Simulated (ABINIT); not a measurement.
# TlBr (Pm-3m): G0W0 with ABINIT, start to end, part 3 of 3

How does a plane-wave GW calculation on TlBr (Pm-3m) run from the first input to the gap?

ABINIT 10.8.3; PBE and many-body steps on it, plane waves. Known limits of the many-body steps: not at the basis limit; no spin-orbit coupling; coarse k mesh.

So far. Step 4 (Empty states on the mesh, 4×4×4 mesh, 192 bands): On this mesh the gap is 1.862 eV. Step 5 (Screening, 4×4×4 mesh, 184 bands, screening to 163.3 eV): Local fields lower ε∞ by 14 %. On a Γ-centred mesh this coarse the value itself is usually too large, while a short band sum pulls it down.

## Step 6: Self-energy, 4×4×4 mesh, 184 bands, screening to 163.3 eV

The self-energy is evaluated for the states that the input lists, and the levels follow from it, in one-shot runs by the linearised quasiparticle equation.

This step: G0W0 on PBE, plane waves, norm-conserving pseudopotentials.

Contents of run.abi:

```
acell 3*1.0 Angstrom
rprim 
  3.980000000000 0.000000000000 0.000000000000
  0.000000000000 3.980000000000 0.000000000000
  0.000000000000 0.000000000000 3.980000000000
ntypat 2
znucl 81 35
natom 2
typat 1 2
xred 
  0.000000000000 0.000000000000 0.000000000000
  0.500000000000 0.500000000000 0.500000000000
pp_dirpath "pseudos"
pseudos "Tl.upf, Br.upf"
ecut 34
ngkpt 4 4 4
nshiftk 1
shiftk 0 0 0
kptopt 1
chksymbreak 0
istwfk *1
occopt 1
irdwfk 1
optdriver 4
nband 184
gwcalctyp 0
ecutsigx 34
symsigma 1
nkptgw 2
kptgw 
  0.5000000000 0.0000000000 0.0000000000
  0.0000000000 0.0000000000 0.0000000000
bdgw 
  17 22
  17 21
ecuteps 6
irdscr 1
ppmodel 1
indata_prefix "in"
outdata_prefix "out"
tmpdata_prefix "tmp"
```

Run with:

```bash
$ OMP_NUM_THREADS=1 mpirun -n 8 abinit run.abi > log
```

Numbers of over 12 decimals in the logs are rounded to 6 here.

What it wrote:

```text
.Version 10.8.3 of ABINIT. v10.8.2 released Aug 2026.

 Symmetries : space group Pm -3 m (#221); Bravais cP (primitive cubic)
[... echo of the input left out ...]
== DATASET  1 ==================================================================
-   mpi_nproc: 8, omp_nthreads: 1 (-1 if OMP is not activated)

--- !DatasetInfo
iteration_state: {dtset: 1, }
dimensions: {natom: 2, nkpt: 10, mband: 184, nsppol: 1, nspinor: 1, nspden: 1, mpw: 4068, }
cutoff_energies: {ecut:  34.0, pawecutdg:  -1.0, }
electrons: {nelect:   3.80000000E+01, charge:   0.00000000E+00, occopt:   1.00000000E+00, tsmear:   1.00000000E-02, }

 SIGMA: Calculation of the GW corrections

 Based on a program developped by R.W. Godby, V. Olevano, G. Onida, and L. Reining.
 Incorporated in ABINIT by V. Olevano, G.-M. Rignanese, and M. Torrent.
.Using double precision arithmetic ; gwpc =  8

[... cell and pseudopotentials left out ...]
--------------------------------------------------------------------------------

 ==== K-mesh for the wavefunctions ====
 Number of points in the irreducible wedge :    10
[... list of points left out ...]
 Together with 48 symmetry operations and time-reversal symmetry
 yields    64 points in the full Brillouin Zone.

 ==== Q-mesh for screening function ====
 Number of points in the irreducible wedge :    10
[... list of points left out ...]
 Together with 48 symmetry operations and time-reversal symmetry
 yields    64 points in the full Brillouin Zone.

 vcoul_init : cutoff-mode = AUXILIARY_FUNCTION
 q-points for optical limit:   1
     1)      0.000010    0.000020    0.000030
 setmesh: FFT mesh size selected  =    40x   40x   40
          total number of points  =        64000

 Number of electrons calculated from density =   38.0000; Expected =   38.0000
 average of density, n =  0.089318
 r_s =    1.3878
 omega_plasma =   28.8287 [eV]

 === KS Band Gaps ===
  >>>> For spin  1
   Minimum direct gap =   1.8625 [eV], located at k-point      :   0.5000  0.0000  0.0000
   Fundamental gap    =   1.8625 [eV], Top of valence bands at :   0.5000  0.0000  0.0000
                                       Bottom of conduction at :   0.5000  0.0000  0.0000
 SIGMA fundamental parameters:
 PLASMON POLE MODEL  1
 number of plane-waves for SigmaX                 3959
 number of plane-waves for SigmaC and W            305
 number of plane-waves for wavefunctions          3959
 number of bands                                   184
 number of independent spin polarizations            1
 number of spinorial components                      1
 number of k-points in IBZ                          10
 number of q-points in IBZ                          10
 number of symmetry operations                      48
 number of k-points in BZ                           64
 number of q-points in BZ                           64
 number of frequencies for dSigma/dE                 9
 frequency step for dSigma/dE [eV]                0.25
 number of omega for Sigma on real axis              0
 max omega for Sigma on real axis  [eV]           0.00
 zcut for avoiding poles [eV]                     0.10

 EPSILON^-1 parameters (SCR file):
 dimension of the eps^-1 matrix on file            305
 dimension of the eps^-1 matrix used               305
 number of plane-waves for wavefunctions          3959
 number of bands                                   184
 number of q-points in IBZ                          10
 number of frequencies                               2
 number of real frequencies                          1
 number of imag frequencies                          1

 matrix elements of self-energy operator (all in [eV])

 Perturbative Calculation

--- !SelfEnergy_ee
iteration_state: {dtset: 1, }
kpoint     : [   0.500,    0.000,    0.000, ]
spin       : 1
KS_gap     :    1.862
QP_gap     :    3.462
Delta_QP_KS:    1.600
data: !SigmaeeData |
     Band     E0 <VxcDFT>   SigX SigC(E0)      Z dSigC/dE  Sig(E)    E-E0       E
       17   3.024 -14.779 -19.802   2.681   0.795  -0.258 -16.641  -1.862   1.162
       18   3.024 -14.779 -19.802   2.681   0.795  -0.258 -16.641  -1.862   1.162
       19   3.826 -14.940 -18.381   1.548   0.807  -0.239 -16.469  -1.529   2.297
       20   5.688  -9.447  -6.169  -3.194   0.832  -0.202  -9.377   0.071   5.759
       21   9.598 -10.016  -5.523  -3.901   0.825  -0.213  -9.528   0.488  10.086
       22   9.598 -10.016  -5.523  -3.901   0.825  -0.213  -9.528   0.488  10.086

--- !SelfEnergy_ee
iteration_state: {dtset: 1, }
kpoint     : [   0.000,    0.000,    0.000, ]
spin       : 1
KS_gap     :    8.321
QP_gap     :   10.349
Delta_QP_KS:    2.028
data: !SigmaeeData |
     Band     E0 <VxcDFT>   SigX SigC(E0)      Z dSigC/dE  Sig(E)    E-E0       E
       17   2.525 -13.885 -18.874   2.698   0.794  -0.260 -15.703  -1.818   0.707
       18   2.525 -13.885 -18.874   2.698   0.794  -0.260 -15.703  -1.818   0.707
       19   2.525 -13.885 -18.874   2.698   0.794  -0.260 -15.703  -1.818   0.707
       20  10.846  -8.544  -4.214  -4.076   0.826  -0.210  -8.334   0.210  11.056
       21  10.846  -8.544  -4.214  -4.076   0.826  -0.210  -8.334   0.210  11.056

== END DATASET(S) ==============================================================
================================================================================

 -outvars: echo values of variables after computation  --------
           etotal      0.0000000000E+00
            nband         184
             nkpt          10
          spgroup         221
 [... the other variables as echoed above ...]

 Calculation completed.
```

Elapsed: 24 s, on 8 MPI ranks of Intel Xeon Platinum 8259CL at 2.50GHz (Skylake/Cascade Lake), shared host; peak memory 1.9 GiB.

This step gave:

- G0W0 gap on the points computed: 3.462 eV
- starting gap on the mesh: 1.862 eV
- k of the valence top: 0.5, 0, 0
- k of the conduction bottom: 0.5, 0, 0
- Z at the valence top: 0.807
- Z at the conduction bottom: 0.832
- least direct G0W0 gap on the computed points: 3.462 eV

The gap on the mesh goes from 1.86 eV to 3.46 eV, a correction of +1.60 eV.

Limits: finite bands, cutoff and mesh; no spin-orbit coupling; coarse k mesh. v1 is the top filled band, c1 the lowest empty one. The levels before and after the correction (eV, zero at the valence-band top of each column):

```csv
,conduction bottom,valence top
Kohn-Sham,1.86,0.00
G0W0,3.46,0.00
```

```csv
,level,energy (eV)
Kohn-Sham,(0.5 0 0) v3-v2,-0.802
Kohn-Sham,(0.5 0 0) v1,0.000
Kohn-Sham,(0.5 0 0) c1,1.862
Kohn-Sham,(0.5 0 0) c2-c3,5.772
G0W0,(0.5 0 0) v3-v2,-1.135
G0W0,(0.5 0 0) v1,0.000
G0W0,(0.5 0 0) c1,3.462
G0W0,(0.5 0 0) c2-c3,7.789
```

## Step 7: Where the time went

Times are wall times on 8 MPI ranks of Intel Xeon Platinum 8259CL at 2.50GHz (Skylake/Cascade Lake), shared host, good to a factor of about two.

```csv
step,time,share,memory (GiB)
ground state,19 s,8 %,0.63
bands along the symmetry lines,21 s,8 %,0.61
empty states on the mesh,1.7 min,40 %,7.5
screening,86 s,34 %,2.0
self-energy,24 s,10 %,1.9
```

## Step 8: Summary of results

```
PBE gap              : 1.86 eV, direct
G0W0 gap on the mesh : 3.46 eV
GW settings          : 4×4×4 mesh, 184 bands, screening to 163.3 eV, Godby-Needs plasmon pole
known limits         : not at the basis limit; no spin-orbit coupling; coarse k mesh
```

What this shows: G0W0 moves the gap on the mesh from 1.86 eV to 3.46 eV (+1.60 eV), with Z of 0.81 and 0.83 at the edges. Local fields lower the RPA ε∞ on this mesh from 7.55 to 6.52; a Γ-centred mesh this coarse tends to raise both, most where the direct gap is narrow, while a short band sum lowers them. Only 2 of the mesh's irreducible points were corrected, so a valley elsewhere could overtake. Bands and cutoff are finite, so the gap is not at the basis limit. The miss can reach some tenths of an eV and take either sign; the mesh is an error of its own. In the G0W0 run levels were corrected at 2 k points alone, so a gap called «on the mesh» is the least over those, and an edge elsewhere would be missed. The 4×4×4 mesh is coarse for this cell, which bears on the long-range parts of exchange and screening. Where an edge is built on 6p states of lead, bismuth or thallium, scalar-relativistic gaps usually stand too wide, by a few tenths to over one eV. The many-body steps are scalar-relativistic: spin-orbit coupling is not in them.

[Paths, hosts, dates, memory and timing lines, banners, echoed tables and standing remarks are left out of the program output.]

[Logs are printed without paths, hosts, clocks, repeated set-up lines and the standing remarks that a program may print on its own settings, such as how far it seeks lower states.]

[Runs of the session that timed out or met a known fault of the program may be left out.]

[Hosts, paths, dates, database ids (printed as entryN), source tags and the programs' standing remarks are cut or masked in the printed files.]

[G0W0 gaps are taken among the corrected bands and points alone; a level outside them can change the order at an edge.]

[Where the unnamed code stands beside ABINIT at settings called matched, ABINIT's density can come from a denser mesh and the files from another edition; pairs whose starting gaps differed by over 0.03 eV were left out, so agreement reads better than it is.]
